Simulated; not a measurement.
```json
{"subject": "λ, α²F and ρ(T) of Ba (Im-3m)", "lattice_ang": [[-2.5065, 2.5065, 2.5065], [2.5065, -2.5065, 2.5065], [2.5065, 2.5065, -2.5065]], "atoms": [["Ba", 0.0, 0.0, 0.0]], "method": "DFT PBE, scalar-relativistic, plane waves, PAW", "program": "unnamed code", "settings_of_one_run": "cutoff 420 eV, 12×12×12 k-mesh, Methfessel-Paxton occupations, smearing width 0.2 eV, 16×16×16 scattering mesh, 4×4×4 q-mesh", "cost": "7 runs, 5 min in all on 4 threads of Intel Xeon 6975P-C (Granite Rapids), shared host (the runs of this entry)", "notes": "The resistivity is not converged: the component that moves most changes by 16 % between the two finest meshes at 300 K. In the run quoted no mode is imaginary at the wavevectors of the 4×4×4 mesh; wavevectors off that mesh are interpolated. Only scattering by harmonic phonons counts; impurities, grain boundaries and thermal expansion are left out.", "results": {"run": "PBE, q 4×4×4, k 12×12×12, scattering 16×16×16", "coupling_constant_lambda": "0.238", "log_mean_phonon_energy_omega_log": "4.88 meV", "states_at_the_fermi_level": "0.601 states/eV/spin/cell", "resistivity_at_300_k": "29.5 μΩ cm", "drude_plasma_energy": "2.80 eV", "resistivity_times_mean_free_path": "25.3 × 10⁻¹⁶ Ω m²", "hall_coefficient_at_300_k": "142 × 10⁻¹¹ m³/C", "change_between_its_two_finest_scattering_meshes": "λ 6 %, resistivity at 300 K 16 %", "time_of_that_run": "3.8 min"}}
```

[Logs are printed without paths, hosts, clocks, repeated set-up lines and the standing remarks that a program may print on its own settings, such as how far it seeks lower states.]

[Hosts, paths, dates, database ids (printed as entryN), source tags and the programs' standing remarks are cut or masked in the printed files.]
